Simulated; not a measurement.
# Hf_Al in AlN (P6_3mc), charge 0

One charge state (0) of a substitutional impurity in AlN (P6_3mc), run in a cell of 72 host atoms with 1 Al taken out and 1 Hf put in.

Calculated with an electronic-structure code; plane-wave PAW DFT, r2SCAN; relaxation and single points of a defect supercell.

## (1) Set-up

The cell holds 72 atoms: 35 Al, 36 N and 1 Hf. Its edges and angles: a = 9.320 Å, b = 9.320 Å, c = 9.956 Å, α = 90.0°, β = 90.0°, γ = 120.0°. It derives from AlN (space group P6_3mc). Nearest the centre at fractional (0.444, 0.556, 0.500): Hf34 at 0.00 Å, N11 at 1.89 Å, N43 at 1.89 Å, N35 at 1.89 Å, N40 at 1.90 Å, Al9 at 3.07 Å, Al13 at 3.07 Å, Al41 at 3.07 Å.

Structure file:

```xyz
72
Lattice="9.3196 0.0000 0.0000 -4.6598 8.0710 0.0000 0.0000 0.0000 9.9565" Properties=species:S:1:pos:R:3 pbc="T T T"
Al    1.5533    0.8968    2.4852
Al    0.0000    1.7936    4.9743
N     1.5533    0.8968    4.3848
N     0.0000    1.7936    1.8957
Al    1.5533    0.8968    7.4634
Al    0.0000    1.7936    9.9525
N     1.5533    0.8968    9.3631
N     0.0000    1.7936    6.8739
Al    0.0000    3.5871    2.4852
Al   -1.5533    4.4839    4.9743
N     0.0000    3.5871    4.3848
N    -1.5533    4.4839    1.8957
Al    0.0000    3.5871    7.4634
Al   -1.5533    4.4839    9.9525
N     0.0000    3.5871    9.3631
N    -1.5533    4.4839    6.8739
Al   -1.5533    6.2774    2.4852
Al   -3.1065    7.1742    4.9743
N    -1.5533    6.2774    4.3848
N    -3.1065    7.1742    1.8957
Al   -1.5533    6.2774    7.4634
Al   -3.1065    7.1742    9.9525
N    -1.5533    6.2774    9.3631
N    -3.1065    7.1742    6.8739
Al    4.6598    0.8968    2.4852
Al    3.1065    1.7936    4.9743
N     4.6598    0.8968    4.3848
N     3.1065    1.7936    1.8957
Al    4.6598    0.8968    7.4634
Al    3.1065    1.7936    9.9525
N     4.6598    0.8968    9.3631
N     3.1065    1.7936    6.8739
Al    3.1065    3.5871    2.4852
Hf    1.5533    4.4839    4.9743
N     3.1065    3.5871    4.3848
N     1.5533    4.4839    1.8957
Al    3.1065    3.5871    7.4634
Al    1.5533    4.4839    9.9525
N     3.1065    3.5871    9.3631
N     1.5533    4.4839    6.8739
Al    1.5533    6.2774    2.4852
Al    0.0000    7.1742    4.9743
N     1.5533    6.2774    4.3848
N     0.0000    7.1742    1.8957
Al    1.5533    6.2774    7.4634
Al    0.0000    7.1742    9.9525
N     1.5533    6.2774    9.3631
N     0.0000    7.1742    6.8739
Al    7.7663    0.8968    2.4852
Al    6.2130    1.7936    4.9743
N     7.7663    0.8968    4.3848
N     6.2130    1.7936    1.8957
Al    7.7663    0.8968    7.4634
Al    6.2130    1.7936    9.9525
N     7.7663    0.8968    9.3631
N     6.2130    1.7936    6.8739
Al    6.2130    3.5871    2.4852
Al    4.6598    4.4839    4.9743
N     6.2130    3.5871    4.3848
N     4.6598    4.4839    1.8957
Al    6.2130    3.5871    7.4634
Al    4.6598    4.4839    9.9525
N     6.2130    3.5871    9.3631
N     4.6598    4.4839    6.8739
Al    4.6598    6.2774    2.4852
Al    3.1065    7.1742    4.9743
N     4.6598    6.2774    4.3848
N     3.1065    7.1742    1.8957
Al    4.6598    6.2774    7.4634
Al    3.1065    7.1742    9.9525
N     4.6598    6.2774    9.3631
N     3.1065    7.1742    6.8739
```

Screening for the image-charge correction: ε∞ = (4.49, 4.49, 4.72), ε0 = (8.15, 8.15, 9.65), computed on the host (DFPT, PBEsol, on the r2SCAN cell), and a cell off the functional's own equilibrium shifts the ionic part.

The cell's shortest repeat is 9.3 Å.

Spin is on, and the cell's moment is fixed at 1 μB.

## (2) Relaxation, r2SCAN

Each atom starts 0.05 Å or so off its site in a random direction: a symmetric start keeps its symmetry, and would miss off-centre moves and Jahn–Teller distortions. Forces are taken at one point at (¼, ¼, ¼). The electron count is odd, so at least one spin is unpaired; this run locks the moment at 1 μB.

Input file q0_M1.relax/input.yaml:

```yaml
crystal:
  lattice:
    - [9.31956554, 9.0e-08, 0.0]
    - [-4.65978284, 8.07098046, 0.0]
    - [0.0, 0.0, 9.95647772]
  atoms:
    - { symbol: Al, position: [0.22222222, 0.11111111, 0.24960167] }
    - { symbol: Al, position: [0.11111111, 0.22222222, 0.49960167] }
    - { symbol: "N", position: [0.22222222, 0.11111111, 0.44039833] }
    - { symbol: "N", position: [0.11111111, 0.22222222, 0.19039833] }
    - { symbol: Al, position: [0.22222222, 0.11111111, 0.74960167] }
    - { symbol: Al, position: [0.11111111, 0.22222222, 0.99960167] }
    - { symbol: "N", position: [0.22222222, 0.11111111, 0.94039833] }
    - { symbol: "N", position: [0.11111111, 0.22222222, 0.69039833] }
    - { symbol: Al, position: [0.22222222, 0.44444444, 0.24960167] }
    - { symbol: Al, position: [0.11111111, 0.55555556, 0.49960167] }
    - { symbol: "N", position: [0.22222222, 0.44444444, 0.44039833] }
    - { symbol: "N", position: [0.11111111, 0.55555556, 0.19039833] }
    - { symbol: Al, position: [0.22222222, 0.44444444, 0.74960167] }
    - { symbol: Al, position: [0.11111111, 0.55555556, 0.99960167] }
    - { symbol: "N", position: [0.22222222, 0.44444444, 0.94039833] }
    - { symbol: "N", position: [0.11111111, 0.55555556, 0.69039833] }
    - { symbol: Al, position: [0.22222222, 0.77777778, 0.24960167] }
    - { symbol: Al, position: [0.11111111, 0.88888889, 0.49960167] }
    - { symbol: "N", position: [0.22222222, 0.77777778, 0.44039833] }
    - { symbol: "N", position: [0.11111111, 0.88888889, 0.19039833] }
    - { symbol: Al, position: [0.22222222, 0.77777778, 0.74960167] }
    - { symbol: Al, position: [0.11111111, 0.88888889, 0.99960167] }
    - { symbol: "N", position: [0.22222222, 0.77777778, 0.94039833] }
    - { symbol: "N", position: [0.11111111, 0.88888889, 0.69039833] }
    - { symbol: Al, position: [0.55555556, 0.11111111, 0.24960167] }
    - { symbol: Al, position: [0.44444444, 0.22222222, 0.49960167] }
    - { symbol: "N", position: [0.55555556, 0.11111111, 0.44039833] }
    - { symbol: "N", position: [0.44444444, 0.22222222, 0.19039833] }
    - { symbol: Al, position: [0.55555556, 0.11111111, 0.74960167] }
    - { symbol: Al, position: [0.44444444, 0.22222222, 0.99960167] }
    - { symbol: "N", position: [0.55555556, 0.11111111, 0.94039833] }
    - { symbol: "N", position: [0.44444444, 0.22222222, 0.69039833] }
    - { symbol: Al, position: [0.55555556, 0.44444444, 0.24960167] }
    - { symbol: Hf, position: [0.44444444, 0.55555556, 0.49960167] }
    - { symbol: "N", position: [0.55555556, 0.44444444, 0.44039833] }
    - { symbol: "N", position: [0.44444444, 0.55555556, 0.19039833] }
    - { symbol: Al, position: [0.55555556, 0.44444444, 0.74960167] }
    - { symbol: Al, position: [0.44444444, 0.55555556, 0.99960167] }
    - { symbol: "N", position: [0.55555556, 0.44444444, 0.94039833] }
    - { symbol: "N", position: [0.44444444, 0.55555556, 0.69039833] }
    - { symbol: Al, position: [0.55555556, 0.77777778, 0.24960167] }
    - { symbol: Al, position: [0.44444444, 0.88888889, 0.49960167] }
    - { symbol: "N", position: [0.55555556, 0.77777778, 0.44039833] }
    - { symbol: "N", position: [0.44444444, 0.88888889, 0.19039833] }
    - { symbol: Al, position: [0.55555556, 0.77777778, 0.74960167] }
    - { symbol: Al, position: [0.44444444, 0.88888889, 0.99960167] }
    - { symbol: "N", position: [0.55555556, 0.77777778, 0.94039833] }
    - { symbol: "N", position: [0.44444444, 0.88888889, 0.69039833] }
    - { symbol: Al, position: [0.88888889, 0.11111111, 0.24960167] }
    - { symbol: Al, position: [0.77777778, 0.22222222, 0.49960167] }
    - { symbol: "N", position: [0.88888889, 0.11111111, 0.44039833] }
    - { symbol: "N", position: [0.77777778, 0.22222222, 0.19039833] }
    - { symbol: Al, position: [0.88888889, 0.11111111, 0.74960167] }
    - { symbol: Al, position: [0.77777778, 0.22222222, 0.99960167] }
    - { symbol: "N", position: [0.88888889, 0.11111111, 0.94039833] }
    - { symbol: "N", position: [0.77777778, 0.22222222, 0.69039833] }
    - { symbol: Al, position: [0.88888889, 0.44444444, 0.24960167] }
    - { symbol: Al, position: [0.77777778, 0.55555556, 0.49960167] }
    - { symbol: "N", position: [0.88888889, 0.44444444, 0.44039833] }
    - { symbol: "N", position: [0.77777778, 0.55555556, 0.19039833] }
    - { symbol: Al, position: [0.88888889, 0.44444444, 0.74960167] }
    - { symbol: Al, position: [0.77777778, 0.55555556, 0.99960167] }
    - { symbol: "N", position: [0.88888889, 0.44444444, 0.94039833] }
    - { symbol: "N", position: [0.77777778, 0.55555556, 0.69039833] }
    - { symbol: Al, position: [0.88888889, 0.77777778, 0.24960167] }
    - { symbol: Al, position: [0.77777778, 0.88888889, 0.49960167] }
    - { symbol: "N", position: [0.88888889, 0.77777778, 0.44039833] }
    - { symbol: "N", position: [0.77777778, 0.88888889, 0.19039833] }
    - { symbol: Al, position: [0.88888889, 0.77777778, 0.74960167] }
    - { symbol: Al, position: [0.77777778, 0.88888889, 0.99960167] }
    - { symbol: "N", position: [0.88888889, 0.77777778, 0.94039833] }
    - { symbol: "N", position: [0.77777778, 0.88888889, 0.69039833] }
  host:
    repeats: [3, 3, 2]
    atoms:
      - { symbol: Al, position: [0.66666667, 0.33333333, 0.49920333] }
      - { symbol: Al, position: [0.33333333, 0.66666667, 0.99920333] }
      - { symbol: "N", position: [0.66666667, 0.33333333, 0.88079667] }
      - { symbol: "N", position: [0.33333333, 0.66666667, 0.38079667] }
basis:
  ecutwfc: 500
  xc_grid: 2
hamiltonian:
  xc: r2scan
  pseudopotentials: { kind: paw, paw: { folder: soft_1 } }
kpoints:
  mp_grid: { grid: [1, 1, 1], shift: [0.25, 0.25, 0.25] }
magnetization:
  spin_polarized: true
  initial_magnetization: 1
  spin_locking: { lock_magnetization: hard }
scf:
  occupations: { method: fixed }
  max_iter: 80
output:
  forces: true
  charged_corrections:
    epsilon: [4.49, 4.49, 4.72]
    static_epsilon: [8.15, 8.15, 9.65]
    defect_position: [0.444444, 0.555556, 0.499602]
relax:
  f_tol: 0.02
  max_steps: 80
  random_displacement: { amplitude: 0.05, seed: 5718 }
checkpoint:
  write: "../q0_M1.relax.run"
  compress: false
  write_wavefunctions: true
  write_every: 100000
```

On the command line:

```console
$ dft run input.yaml --threads 4 --pin off --max-ram 7536MiB --backend cpu --events-out ev --progress --plain --runs-dir out
```

Numbers of over 12 decimals in the logs are rounded to 6 here.

The program printed:

```text
[... repeated set-up lines and file paths are left out, and long positions are rounded to six places ...]
Warning: This run holds its total moment fixed (magnetization.spin_locking.lock_magnetization: hard) and mixes its density by anderson or broyden (scf.mixing.algorithm, typed or taken by auto). [...]
Engine: dft, aarch64-unknown-linux-gnu
Pseudopotentials: kind: paw
Pseudopotential: Al, paw, valence charge 3, recommended cutoff 500 eV (meta_gga), soft_1/Al.paw
Pseudopotential: N, paw, valence charge 5, recommended cutoff 500 eV (meta_gga), soft_1/N.paw
Pseudopotential: Hf, paw, valence charge 26, recommended cutoff 500 eV (meta_gga), soft_1/Hf.paw
Functional definition: r2SCAN
  parameter k0 = 0.174
  parameter k1 = 0.065
  parameter a1 = 4.9479
  exchange = r2scan_x(k0 = k0, k1 = k1, a1 = a1)
  correlation = r2scan_c
Crystal: 72 atoms, lattice volume = 748.907 Å³
Basis set: ecut = 500 eV, 18913 PW (Γ), exchange–correlation on 144×144×150 points (8 copies of the dense FFT grid, shifted against one another)
Bands: 228, of which v1, the nominal top of the filled ones, is band 156 counted from 1 (155 counted from 0)
Symmetry: 1 space group operations
k-points: 1
Non-local potential: Al, projectors of the file, l = 0: 2, l = 1: 2, l = 2: 1
Non-local potential: N, projectors of the file, l = 0: 2, l = 1: 2, l = 2: 1
Non-local potential: Hf, projectors of the file, l = 0: 3, l = 1: 2, l = 2: 2, l = 3: 3
PAW form: soft (Blöchl's): semilocal exchange-correlation on the pseudo side does not see the compensation charge
PAW frozen core: Al, regenerated for the run's functional (the file was generated under x = pbe(κ = 0.804, μ = 0.219515), c = pbe(β = 0.066725))
PAW frozen core: N, regenerated for the run's functional (the file was generated under x = pbe(κ = 0.804, μ = 0.219515), c = pbe(β = 0.066725))
PAW frozen core: Hf, regenerated for the run's functional (the file was generated under x = pbe(κ = 0.804, μ = 0.219515), c = pbe(β = 0.066725))
PAW one-centre angular grid: Al, 302 points (default); XC on 160 Gauss nodes
PAW one-centre angular grid: N, 302 points (default); XC on 160 Gauss nodes
PAW one-centre angular grid: Hf, 974 points (default); XC on 224 Gauss nodes
Initial density: superposition of atomic densities (chi_scale 0.1, normalization cell, long waves kept (reshape's long-wave potential 0.60 eV rms))
Starting moments: Σ|m| = 1 μB on 72 of 72 sites
Initial wavefunctions: pseudopotential atomic-orbital guess
Functional: x = r2scan, c = r2scan; τ floored in thin density (d = 2e-4 eV/Å³)
SCF iter   1: F=—  HF=-48665.612396 eV  |F-HF|=—  |Δ(HF+E_count)|=         —  Δρ=7.06e-2 (↑7.06e-2 ↓6.84e-2)  dr2=2.19e2  dr2_τ=5.22e0  dr2_m=2.33e-1  M=1.000 μB ∫|m|=1.012 μB  β_m=1.20  ethr=3.10e-3  ⟨swp⟩=4.0  Hψ=1530  notcnv=0  defer=136
preconditioner: auto → Resta (q_TF=auto, 2.357 Å⁻¹)  ε∞=3.4  [insulator: Δε(μ)=0.042 eV  Ē_g=14.845 eV  n_scr=162 (ndim 8)  ℏωp=23.1 eV  f_vac=0.000  ε∞_Penn≈3.4]
spin=Collinear: Resta preconditioning applied to the charge; magnetization (m = ρ↑ − ρ↓) channel mixes plain (no charge-response kernel on spin).
SCF iter   2: F=—  HF=-48622.058245 eV  |F-HF|=—  |Δ(HF+E_count)|=    4.36e1  Δρ=3.82e-2 (↑3.74e-2 ↓3.82e-2)  dr2=6.61e1  dr2_τ=3.93e-1  dr2_m=1.21e-2  M=1.000 μB ∫|m|=1.093 μB  β_m=1.20  ethr=3.10e-3  ⟨swp⟩=3.0  Hψ=806  notcnv=0  defer=137  κ⁻¹=1.0e0(r=1)
SCF iter   3: F=—  HF=-48611.703043 eV  |F-HF|=—  |Δ(HF+E_count)|=    1.04e1  Δρ=1.78e-2 (↑1.78e-2 ↓1.77e-2)  dr2=6.01e0  dr2_τ=9.98e-2  dr2_m=4.94e-2  M=1.000 μB ∫|m|=1.109 μB  β_m=1.20  ethr=3.10e-3  ⟨swp⟩=3.0  Hψ=810  notcnv=0  defer=136  κ⁻¹=7.1e-2(r=2)
SCF iter   4: F=—  HF=-48612.557154 eV  |F-HF|=—  |Δ(HF+E_count)|=   8.54e-1  Δρ=1.28e-2 (↑1.28e-2 ↓1.22e-2)  dr2=2.55e0  dr2_τ=3.73e-2  dr2_m=2.20e-2  M=1.000 μB ∫|m|=1.133 μB  β_m=1.20  ethr=1.93e-3  ⟨swp⟩=2.0  Hψ=756  notcnv=0  defer=132  κ⁻¹=9.2e-3(r=3)
SCF iter   5: F=—  HF=-48612.747937 eV  |F-HF|=—  |Δ(HF+E_count)|=   1.91e-1  Δρ=6.95e-3 (↑6.54e-3 ↓6.95e-3)  dr2=8.49e-1  dr2_τ=1.24e-2  dr2_m=1.04e-2  M=1.000 μB ∫|m|=1.178 μB  β_m=1.20  ethr=8.21e-4  ⟨swp⟩=2.5  Hψ=723  notcnv=0  defer=137  κ⁻¹=4.2e-3(r=4)
SCF iter   6: F=—  HF=-48612.925865 eV  |F-HF|=—  |Δ(HF+E_count)|=   1.78e-1  Δρ=2.50e-3 (↑2.50e-3 ↓1.97e-3)  dr2=2.05e-1  dr2_τ=1.28e-3  dr2_m=3.88e-3  M=1.000 μB ∫|m|=1.158 μB  β_m=1.20  ethr=2.73e-4  ⟨swp⟩=2.5  Hψ=724  notcnv=0  defer=140  κ⁻¹=7.7e-4(r=5)
SCF iter   7: F=—  HF=-48612.946443 eV  |F-HF|=—  |Δ(HF+E_count)|=   2.06e-2  Δρ=2.04e-3 (↑2.04e-3 ↓1.66e-3)  dr2=1.68e-1  dr2_τ=6.16e-4  dr2_m=1.27e-3  M=1.000 μB ∫|m|=1.132 μB  β_m=1.20  ethr=6.58e-5  ⟨swp⟩=3.5  Hψ=444  notcnv=0  defer=140  κ⁻¹=7.0e-5(r=6)
SCF iter   8: F=—  HF=-48612.942435 eV  |F-HF|=—  |Δ(HF+E_count)|=   4.01e-3  Δρ=1.20e-3 (↑1.04e-3 ↓1.20e-3)  dr2=5.31e-2  dr2_τ=2.47e-4  dr2_m=3.76e-4  M=1.000 μB ∫|m|=1.109 μB  β_m=1.20  ethr=5.41e-5  ⟨swp⟩=4.0  Hψ=646  notcnv=0  defer=141  κ⁻¹=3.7e-5(r=7)
SCF iter   9: F=—  HF=-48612.939518 eV  |F-HF|=—  |Δ(HF+E_count)|=   2.92e-3  Δρ=4.95e-4 (↑4.95e-4 ↓4.47e-4)  dr2=7.86e-3  dr2_τ=7.60e-5  dr2_m=7.91e-4  M=1.000 μB ∫|m|=1.107 μB  β_m=1.20  ethr=1.71e-5  ⟨swp⟩=3.5  Hψ=724  notcnv=0  defer=141  κ⁻¹=2.7e-5(r=8)
[...]
relax step   3: F+E_penalty+E_count = -48616.76004630 eV  Δ(F+E_penalty+E_count) = -6.479e-1 eV  max|allowed force component| = 2.070e0 eV/Å  Δτ_max = 0.2000 Å  (8 SCF iters, dr2 threshold 1.00e-4 eV, accepted)
relax step   4: F+E_penalty+E_count = -48616.97731731 eV  Δ(F+E_penalty+E_count) = -2.173e-1 eV  max|allowed force component| = 6.615e-1 eV/Å  Δτ_max = 0.1607 Å  (8 SCF iters, dr2 threshold 1.00e-4 eV, accepted)
relax step   5: F+E_penalty+E_count = -48617.00015433 eV  Δ(F+E_penalty+E_count) = -2.284e-2 eV  max|allowed force component| = 5.356e-2 eV/Å  Δτ_max = 0.0268 Å  (6 SCF iters, dr2 threshold 4.47e-5 eV, accepted)
relax step   6: F+E_penalty+E_count = -48617.00144917 eV  Δ(F+E_penalty+E_count) = -1.295e-3 eV  max|allowed force component| = 2.100e-2 eV/Å  Δτ_max = 0.0035 Å  (8 SCF iters, accepted)
[...]
relax step   7: F+E_penalty+E_count = -48617.00155587 eV  Δ(F+E_penalty+E_count) = -1.067e-4 eV  max|allowed force component| = 1.109e-2 eV/Å  Δτ_max = 0.0011 Å  (7 SCF iters, accepted)
NSCF: frozen V_eff on 1 k-points
the band table was solved once a step of the walk had ended and its energy, with any forces and stress, was formed, with the checks that follow a solve (2388 applications of the Hamiltonian). They found nothing against the state; [...]
iter 1 solved again at ethr=2.78e-12 eV; its pass at ethr=3.10e-3 eV (dr2=8.64e-9 eV) is discarded
SCF iter   1: F=—  HF=-48617.001556 eV  |F-HF|=—  |Δ(HF+E_count)|=         —  Δρ=7.21e-7 (↑7.21e-7 ↓7.02e-7)  dr2=8.67e-9  dr2_τ=1.03e-10  dr2_m=4.73e-11  M=1.000 μB ∫|m|=1.086 μB  β_m=1.20  ethr=2.78e-12  ⟨swp⟩=2.0  Hψ=1280  notcnv=0
SCF iter   2: F=-48617.001556 eV  HF=-48617.001556 eV  |F-HF|=3.94e-9  |Δ(HF+E_count)|=   3.29e-9  Δρ=5.39e-7 (↑5.39e-7 ↓5.33e-7)  dr2=4.85e-9  dr2_τ=5.50e-11  dr2_m=3.15e-12  M=1.000 μB ∫|m|=1.086 μB  ethr=2.78e-12  ⟨swp⟩=2.0  Hψ=775  notcnv=0
SCF 8 converged in 2 iterations: F = -48617.001556 eV  dr2 = 4.85e-9
NSCF: frozen V_eff on 1 k-points
the band table was solved once a step of the walk had ended and its energy, with any forces and stress, was formed, with the checks that follow a solve (1602 applications of the Hamiltonian). They found nothing against the state; [...]
SCF converged after 2 iterations
Stability not checked: this state was not tested for a lower state beside it, because the mixer in use, unlike msr1, does not test its closes by its own steps (another_mixer; see scf.mixing.algorithm and scf.lower_state_search)
Magnetization: 1.0000 μB (156.0000 up, 155.0000 down)
Absolute magnetization: 1.0877 μB (∫|ρ↑−ρ↓|, with the PAW one-centre terms)
Spin contamination: 0.0029 ħ² per cell (⟨S²⟩ above its minimum at these occupations)
Per-site moments (μB) at R_I (Å): [(-2.862298129588362e-5, 0.776326), (0.00129377, 0.769775), (0.00059358, 0.775854), [... 69 left out ...]
Free energy (F): -48617.001556 eV
Harris-Foulkes:  -48617.001556 eV  (|F-HF|=3.94e-9)
Internal energy: -48617.001556 eV  (E = F + TS)
E sigma→0 (E₀):  -48617.001556 eV
Fermi energy:    11.256543 (↑ 11.256543, ↓ 7.061209) eV
--- Per-component energies (eV) ---
  E_band       = 259.403938
  E_kinetic    = 6079.678642
  E_local      = -17927.859833  (includes V_loc(G=0)·N_el)
  E_nonlocal   = 1621.875267
  E_hartree    = 7850.815705
  E_xc         = -3688.701876
  E_vxc        = -4500.446414  (∫ρ·V_xc dr)
  E_paw        = -29029.834689  (= ΣΔE_a)
  E_vpaw       = -954.847816  (= ΣTr[D̂ρ^β])
  E_aug_tail   = 0.000438  (compensation charges beyond the density's cutoff)
  E_vtau       = 239.372958  (kinetic-family band-sum trace: ∫τ·v_τ [+ j·A + Jᵃ·Aᵃ] dr)
  E_ewald      = -13520.128648
  E_core_change = -2.846562  (= ΣΔE_core)
  E_smearing   = -0.000000  (= −TS)
  E_closure    = 0.000000  (closes the sum)
  Σ components = -48617.001556   (vs F -48617.001556, Δ=0.00e0)
--- Forces (eV/Å), atoms counted from 1 ---
  atom   1  Al     0.00047677     0.00084547    -0.00054119
  atom   2  Al    -0.00082030     0.00153597    -0.00053808
  [... 6 atoms left out ...]
  atom   9  Al     0.00008663     0.00001255     0.00044882
  [... 1 atom left out ...]
  atom  11  N      0.00074775     0.00149565     0.00250414
  [... 1 atom left out ...]
  atom  13  Al    -0.00025844     0.00115564    -0.00278866
  [... 20 atoms left out ...]
  atom  34  Hf    -0.00393355    -0.00667960    -0.01116333
  atom  35  N     -0.00232002     0.00337639     0.00446148
  [... 1 atom left out ...]
  atom  37  Al    -0.00149476     0.00040147    -0.00081217
  [... 2 atoms left out ...]
  atom  40  N      0.00022866    -0.00086111     0.00541319
  atom  41  Al    -0.00081727     0.00047624     0.00008174
  [... 1 atom left out ...]
  atom  43  N      0.00005348     0.00548402    -0.00152746
  [... 1 atom left out ...]
  atom  45  Al     0.00052426    -0.00351961    -0.00148775
  [... 27 atoms left out ...]
  max |Σ_I F_I| component: 5.94e-3 eV/Å
--- Band table (eV) ---
  k-point 0 ↑: bands = ["-53.9990", "-22.3170", "-22.2905", "-22.1478", [... 220 left out ...] "18.1589", "18.1821", "18.3088", "18.4303"]
  k-point 0 ↓: bands = ["-53.8828", "-22.2214", "-22.1830", "-21.8517", [... 220 left out ...] "18.1773", "18.1980", "18.3385", "18.4405"]
--- Relaxed structure (7 steps of the walk, 7 accepted, 0 SCFs on fresh bases) ---
  F+E_penalty+E_count = -48617.00155587 eV   max|allowed force component| = 1.109e-2 eV/Å
  atoms:
    - { symbol: Al, position: [0.222376, 0.110087, 0.249680] }
    - { symbol: Al, position: [0.105752, 0.217296, 0.500541] }
    [... 6 atoms left out ...]
    - { symbol: Al, position: [0.217155, 0.441298, 0.248173] }
    [... 1 atom left out ...]
    - { symbol: N, position: [0.205944, 0.436002, 0.438006] }
    [... 1 atom left out ...]
    - { symbol: Al, position: [0.218389, 0.441847, 0.754472] }
    [... 20 atoms left out ...]
    - { symbol: Hf, position: [0.458552, 0.561767, 0.494301] }
    - { symbol: N, position: [0.561626, 0.428758, 0.428336] }
    [... 1 atom left out ...]
    - { symbol: Al, position: [0.558376, 0.444471, 0.754373] }
    [... 2 atoms left out ...]
    - { symbol: N, position: [0.441723, 0.553341, 0.703616] }
    - { symbol: Al, position: [0.558141, 0.783742, 0.241446] }
    [... 1 atom left out ...]
    - { symbol: N, position: [0.561511, 0.798351, 0.428787] }
    [... 1 atom left out ...]
    - { symbol: Al, position: [0.558434, 0.779330, 0.754321] }
    [... 27 atoms left out ...]
```

Run time: 4.4 min. Hardware: 4 threads of Arm Neoverse V1, shared host; peak memory 2.8 GiB; 17 min of CPU time.

(Continued in part 2 of 2.)

[Logs are printed without paths, hosts, clocks, repeated set-up lines and the standing remarks that a program may print on its own settings, such as how far it seeks lower states.]

[Hosts, paths, dates, database ids (printed as entryN), source tags and the programs' standing remarks are cut or masked in the printed files.]

[A defect's name tells the site on which it was built; relaxed atoms can leave that site.]

[For some hosts the program warned that the k-mesh of the response run may be too coarse for force constants and the static dielectric constant; such warnings are not shown here.]
